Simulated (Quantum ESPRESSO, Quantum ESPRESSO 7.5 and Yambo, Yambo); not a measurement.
# WSe2 (P6_3/mmc): Bethe-Salpeter spectra with Yambo

Wanted: excitons and ε₂ of WSe2 (P6_3/mmc), with cost.

Main program and level: Quantum ESPRESSO 7.5 and Yambo 5.3.0; PBE and many-body steps on it, plane waves.

The database entry behind the starting cell differs from later determinations by our own check (a about 0.2 % long), so it need not match the best structure at ambient conditions.

## 1. The starting structure

It takes space group P6_3/mmc (No. 194, hexagonal). The conventional cell has a = 3.290 Å, b = 3.290 Å, c = 12.970 Å, α = 90.00°, β = 90.00°, γ = 120.00°. W has 6 Se at 2.53 Å nearest. Se has 3 W at 2.53 Å nearest. Farther neighbours and most contacts between anions are not listed.

The cell and positions come from the Crystallography Open Database and are kept as given unless a step says otherwise. Spin-orbit coupling is left out unless a step names it.

## 2. Empty states on the mesh, 3×3×1 mesh, 159 bands

This step: Quantum ESPRESSO 7.5; DFT, PBE, plane waves, norm-conserving pseudopotentials.

The sums over transitions need many empty states on a uniform mesh; this step solves for them.

Contents of pw.in:

```
&control
  calculation = 'nscf'
  prefix = 'x'
  outdir = 'o'
  pseudo_dir = 'pseudo'
/
&system
  ibrav = 0
  nat = 6
  ntyp = 2
  ecutwfc = 104.0
  nbnd = 159
  force_symmorphic = .true.
/
&electrons
  conv_thr = 1e-9
  electron_maxstep = 80
  diago_full_acc = .true.
  diago_thr_init = 5e-6
/
ATOMIC_SPECIES
  W 183.84 W.upf
  Se 78.971 Se.upf
CELL_PARAMETERS angstrom
  3.2900000000 -0.0000000000 0.0000000000
  -1.6450000000 2.8492235785 0.0000000000
  0.0000000000 0.0000000000 12.9700000000
ATOMIC_POSITIONS crystal
  W 0.3333333333 0.6666666667 0.2500000000
  W 0.6666666667 0.3333333333 0.7500000000
  Se 0.3333333333 0.6666666667 0.6210000000
  Se 0.6666666667 0.3333333333 0.1210000000
  Se 0.3333333333 0.6666666667 0.8790000000
  Se 0.6666666667 0.3333333333 0.3790000000
K_POINTS automatic
  3 3 1 0 0 0
```

Run with:

```
$ OMP_NUM_THREADS=1 mpirun -n 8 pw.x -nk 4 -in pw.in > pw.out
```

Log:

```text
Program PWSCF v.7.5 starts

     This program is part of the open-source Quantum ESPRESSO suite
     for quantum simulation of materials; please cite
         "P. Giannozzi et al., J. Phys.:Condens. Matter 21 395502 (2009);
         "P. Giannozzi et al., J. Phys.:Condens. Matter 29 465901 (2017);
         "P. Giannozzi et al., J. Chem. Phys. 152 154105 (2020);
     in publications or presentations arising from this work. More details at

     Atomic positions and unit cell read from directory:
     o/x.save/

     Message from routine setup:
[...]
-133.7323-133.7323-133.7323-133.7323-133.6925-133.6925-133.6925-133.6925
[...]
19.7671  21.1556  23.4343  23.4343  24.1233  24.2434  24.2434  25.3350
     [... 8 further rows ...]
    49.8525  50.1906  50.4978  50.4978  51.3088  51.3088  51.9934  52.0045
    52.0045  52.3198  52.3199  53.4009  54.1208  54.1208  54.1857

     highest occupied, lowest unoccupied level (ev):    13.9730   15.3033

     XML data file, pseudopotentials, collected wavefunctions

=------------------------------------------------------------------------------=
   JOB DONE.
=------------------------------------------------------------------------------=
```

The job ended after 20 s (8 MPI ranks of Arm Neoverse V1, shared host; peak memory 1.1 GiB).

Numbers from this step:

| Property | Result |
| --- | --- |
| gap | 1.330 eV |
| k of the valence top | 0, 0, 0 |
| k of the conduction bottom | 0.3333, 0.3333, 0 |
| least direct gap | 1.524 eV |
| k points computed | 3 |
| lowest point of the top converged band, above the valence top | 40.21 eV |

On this mesh the gap is 1.330 eV.

The density comes from a self-consistent run that is not shown.

## 3. Conversion and set-up

This step: Yambo 5.3.0; conversion and set-up on PBE, plane waves, norm-conserving pseudopotentials.

The states are converted to the many-body program's format and the q mesh is built.

Run with:

```
$ (cd o/x.save; p2y > p2y.log; mv SAVE ../..); yambo > setup.log
```

Log:

```text
 Yambo, version 5.3.0

 [02] CORE Variables Setup
 =========================

  [02.01] Unit cells
  ==================

  Cell kind             :  HCP
  Atoms in the cell     :  W  Se
  number of W  atoms    :  2
  number of Se atoms    :   4

  List of atomic masses
  Mass of W     :  183.8400
  Mass of Se    :  78.97100

  List of atomic coordinates    : [cc]
  W1       : -0.31086E-09   3.5895       6.1274      order 1
  W2       :   3.10860   1.79475  18.38231  order 2
  Se1       : -0.31086E-09   3.5895       15.221      order 3
[...]
0.000000  0.000000  0.000000  0.000000  0.000000  0.000000  0.000000  0.000000

 [03] Transferred momenta grid and indexing
 ==========================================

 IBZ Q-points                                      :  3
 BZ  Q-points                                      :   9

 K/Q-points units:
 rlu = crystal or reduced units; cc = cartesian coordinates; iku = interal k-units

 Q [1]          [rlu]:  0.000000  0.000000  0.000000
 Q [2]          [rlu]: -0.24284E-17  0.33333       0.0000
 Q [3]          [rlu]:  0.333333  0.333333  0.000000

  [03.01] X indexes
  =================

   [03.01.01] Sigma indexes
   ========================

 [06] Game Over & Game summary
```

## 4. Screening and self-energy, 3×3×1 mesh, 159 bands, screening to 95.2 eV

G0W0 replaces the xc potential by the self-energy, built once from these orbitals. Only a window of levels is corrected, while the sums run over the empty bands that the input names.

This step: G0W0 on PBE, plane waves, norm-conserving pseudopotentials.

Contents of gw1.in:

```
HF_and_locXC
gw0
dyson
ppa
em1d
rim_cut
RandQpts= 1000000
RandGvec= 1 RL
EXXRLvcs= 104 Ry
VXCRLvcs= 416 Ry
Chimod= "HARTREE"
% BndsRnXp
 1 | 159 |
%
NGsBlkXp= 7 Ry
% LongDrXp
 1 | 1 | 1 |
%
% GbndRnge
 1 | 159 |
%
DysSolver= "n"
ExtendOut
PPAPntXp= 27.21138 eV
% QPkrange
 1 | 1 | 61 | 64 |
 3 | 3 | 61 | 64 |
%
```

Run with:

```
$ OMP_NUM_THREADS=2 mpirun -n 4 yambo -F gw1.in -J gw1 -C gw1 > gw1.log
```

Log:

```text
 Yambo, version 5.3.0

 [02] CORE Variables Setup
 =========================

  [... cell, symmetries and grids as in the set-up ...]

  [02.05] Energies & Occupations
  ==============================

  [X] === General ===
  [X] Electronic Temperature                        :  0.000000  0.000000 [eV K]
  [X] Bosonic    Temperature                        :  0.000000  0.000000 [eV K]
  [X] Finite Temperature mode                       : no
  [X] El. density                                   :  0.10199E+25 [cm-3]
[...]
QP @ state[ 1 ] b range                          :   61   64
   QP @ state[ 2 ] K range                          :  3  3
   QP @ state[ 2 ] b range                          :   61   64
   GF energies kind                                 : Perdew, Burke & Ernzerhof(X)+Perdew, Burke & Ernzerhof(C)
   GF WF`s kind                                     : Perdew, Burke & Ernzerhof(X)+Perdew, Burke & Ernzerhof(C)
   Xs energies kind                                 : Perdew, Burke & Ernzerhof(X)+Perdew, Burke & Ernzerhof(C)
   Xs WF`s kind                                     : Perdew, Burke & Ernzerhof(X)+Perdew, Burke & Ernzerhof(C)

 [11] Game Over & Game summary
```

Numbers from this step:

| Quantity | Value |
| --- | --- |
| G0W0 gap on the points computed | 1.887 eV |
| starting gap on the mesh | 1.330 eV |
| k of the valence top | 0, 0, 0 |
| k of the conduction bottom | 0.3333, 0.3333, 0 |
| least direct G0W0 gap on the computed points | 2.136 eV |

The gap on the mesh goes from 1.33 eV to 1.89 eV, a correction of +0.56 eV.

The gap opens by 0.557 eV; the next steps shift the empty bands rigidly by 0.612 eV, the correction at the start's least direct gap. The exciton steps add spin-orbit coupling, which this shift does not hold.

## 5. Empty states on the mesh, 3×3×1 mesh, 180 bands

This step: Quantum ESPRESSO 7.5; DFT, PBE with spin-orbit coupling, plane waves, norm-conserving pseudopotentials.

pw.in, as its differences from that of step 2:

```diff
@@ -11,4 +11,6 @@
   ecutwfc = 104.0
-  nbnd = 159
+  nbnd = 180
   force_symmorphic = .true.
+  noncolin = .true.
+  lspinorb = .true.
 /
```

Run with:

```
$ OMP_NUM_THREADS=1 mpirun -n 8 pw.x -nk 4 -in pw.in > pw.out
```

Log:

```text
[banner, memory and clock lines left out]
Program PWSCF v.7.5 starts

     Atomic positions and unit cell read from directory:
     o/x.save/

     Message from routine setup:
     using ibrav=0 with symmetry is DISCOURAGED, use correct ibrav instead

     Message from routine divide_et_impera:
     suboptimal parallelization: some nodes have no k-points

     bravais-lattice index     =            0
     lattice parameter (alat)  =       6.2172  a.u.
     unit-cell volume          =     820.4630 (a.u.)^3
     number of atoms/cell      =            6
[...]
29.2357  29.2358  29.3137  29.3138

          k = 0.3333 0.5774 0.0000 ( 14730 PWs)   bands (ev):

[...]
-131.7626-131.7626-131.7626-131.7626-131.7625-131.7625-131.7625-131.7625
  -131.7369-131.7369-131.7369-131.7369-131.7368-131.7368-131.7368-131.7368
[...]
-33.4953 -33.4953 -33.4946 -33.4946 -31.5744 -31.5744 -31.5635 -31.5635
     [... 11 further rows ...]
    26.9916  26.9916  27.1446  27.1446  27.6943  27.6943  28.4139  28.4139
    29.9415  29.9416  29.9869  29.9877

     highest occupied, lowest unoccupied level (ev):    14.0434   15.2479

     XML data file, pseudopotentials, collected wavefunctions
```

Run time: 38 s. Hardware: 8 MPI ranks; peak memory 2 GiB; 4.9 min of CPU time.

This step gave:

```
gap                                                           : 1.205 eV
k of the valence top                                          : 0, 0, 0
k of the conduction bottom                                    : 0.3333, 0.3333, 0
least direct gap                                              : 1.312 eV
k points computed                                             : 3
lowest point of the top converged band, above the valence top : 15.27 eV
```

On this mesh the gap is 1.205 eV.

The density comes from a self-consistent run that is not shown, made with spin-orbit coupling and fully relativistic files.

## 6. Conversion and set-up

This step: Yambo 5.3.0; conversion and set-up on PBE with spin-orbit coupling, plane waves, norm-conserving pseudopotentials.

Run with:

```
$ (cd o/x.save; p2y > p2y.log; mv SAVE ../..); yambo > setup.log
```

Log:

```text
 Yambo, version 5.3.0

 [02] CORE Variables Setup
 =========================

  [02.01] Unit cells
  ==================

  Cell kind             :  HCP
  Atoms in the cell     :  W  Se
  number of W  atoms    :  2
  number of Se atoms    :   4

  List of atomic masses
  Mass of W     :  183.8400
  Mass of Se    :  78.97100

  List of atomic coordinates    : [cc]
  W1       : -0.31086E-09   3.5895       6.1274      order 1
  W2       :   3.10860   1.79475  18.38231  order 2
  Se1       : -0.31086E-09   3.5895       15.221      order 3
[...]
0.000000  0.000000  0.000000  0.000000

 [03] Transferred momenta grid and indexing
 ==========================================

 IBZ Q-points                                      :  3
 BZ  Q-points                                      :   9

 K/Q-points units:
 rlu = crystal or reduced units; cc = cartesian coordinates; iku = interal k-units

 Q [1]          [rlu]:  0.000000  0.000000  0.000000
 Q [2]          [rlu]: -0.24284E-17  0.33333       0.0000
 Q [3]          [rlu]:  0.333333  0.333333  0.000000

  [03.01] X indexes
  =================

   [03.01.01] Sigma indexes
   ========================

 [06] Game Over & Game summary
```

(Part 1 of 2 ends here.)

[Paths, hosts, dates, memory and timing lines, banners, echoed tables and standing remarks are left out of the program output.]

[Logs are printed without paths, hosts, clocks, repeated set-up lines and the standing remarks that a program may print on its own settings, such as how far it seeks lower states.]

[Runs of the session that timed out or met a known fault of the program may be left out.]

[Hosts, paths, dates, database ids (printed as entryN), source tags and the programs' standing remarks are cut or masked in the printed files.]
